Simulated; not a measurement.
## AlRh (Pm-3m): vibrational entropy S against temperature, fitted and tested on a withheld row

System: AlRh (Pm-3m), 1 Al and 1 Rh in the cell. Cell as run: a = 2.972, b = 2.972, c = 2.972 Å, angles 90.0, 90.0, 90.0°, 2 atoms. From the study “AlRh (Pm-3m): phonons and vibrational spectra”.

Method: DFT PBEsol, scalar-relativistic, plane waves, PAW; PAW set soft_1. Settings shared by all rows: cutoff 420 eV, 16×16×16 k-mesh, 4×4×4 q-mesh, Methfessel-Paxton occupations, smearing width 0.2 eV, PAW set soft 1. These are harmonic frequencies at zero temperature: anharmonic shifts, linewidths and thermal expansion are left out.

Harmonic thermodynamic functions per atom, from the density of states. Interpolated from a 4×4×4 q mesh.

Computed values, one withheld:

| temperature (K) | vibrational entropy S (J/mol-atom/K) |
| --- | --- |
| 0 | 0.00 |
| 50 | 1.05 |
| 100 | 5.78 |
| 200 | 16.57 |
| 300 | 25.06 |
| 400 | 31.62 |
| 500 | 36.90 |
| 600 | ? |
| 700 | 45.03 |
| 800 | 48.30 |
| 900 | 51.19 |
| 1000 | 53.79 |

What vibrational entropy S should the row at temperature = 600 K hold? Fit a suitable law to the other rows.

**Law.** At high temperature the harmonic entropy is S = 3R [ln(T/θ₀) + 1] + b/T², with kθ₀ the geometric mean of ħω, so S − 3R ln T is a straight line in 1/T² (3R = 24.943 J/(mol K), T in K). Only rows from 300 K up are used. In symbols, S − 3R ln T = c0 + c1 (10⁴/T²), with vibrational entropy S in J/mol-atom/K.

**Fit.** Least squares on 7 rows: the means are 0.0388556 for 10⁴/T² and -118.138 for S − 3R ln T; the sums about the means are Sxx = 0.00819644 and Sxy = 0.105651. So c1 = Sxy/Sxx = 12.8898 and c0 = -118.138 − c1 × 0.0388556 = -118.638.

| temperature (K) | 10⁴/T² | S − 3R ln T | computed | fit | computed − fit |
| --- | --- | --- | --- | --- | --- |
| 300 | 0.11111 | -117.2117 | 25.06 | 25.066 | -0.006 |
| 400 | 0.0625 | -117.8275 | 31.62 | 31.615 | 0.005 |
| 500 | 0.04 | -118.1135 | 36.90 | 36.891 | 0.009 |
| 700 | 0.020408 | -118.3762 | 45.03 | 45.031 | -0.001 |
| 800 | 0.015625 | -118.4369 | 48.30 | 48.300 | 0.000 |
| 900 | 0.012346 | -118.4849 | 51.19 | 51.196 | -0.006 |
| 1000 | 0.01 | -118.5129 | 53.79 | 53.794 | -0.004 |

The intercept is 3R (1 − ln θ₀), so θ₀ = exp(1 − c0/3R) = 316 K, or 220 cm⁻¹.

**Prediction.** At temperature = 600 K, 10⁴/T² = 0.027778, the fit gives S − 3R ln T = -118.2799, so the law predicts 41.281 J/mol-atom/K. The computed value is 41.28 J/mol-atom/K, within one unit of its last digit of the prediction. The row lies between fitted rows, so this is an interpolation.

The run (DFPT phonons, PBEsol, AlRh, 2 atoms, k-mesh 16×16×16, cutoff 420 eV, q-mesh 4×4×4) took 4.4 min on 4 threads of Arm Neoverse V1, shared host.

[Hosts, paths, dates, database ids (printed as entryN), source tags and the programs' standing remarks are cut or masked in the printed files.]
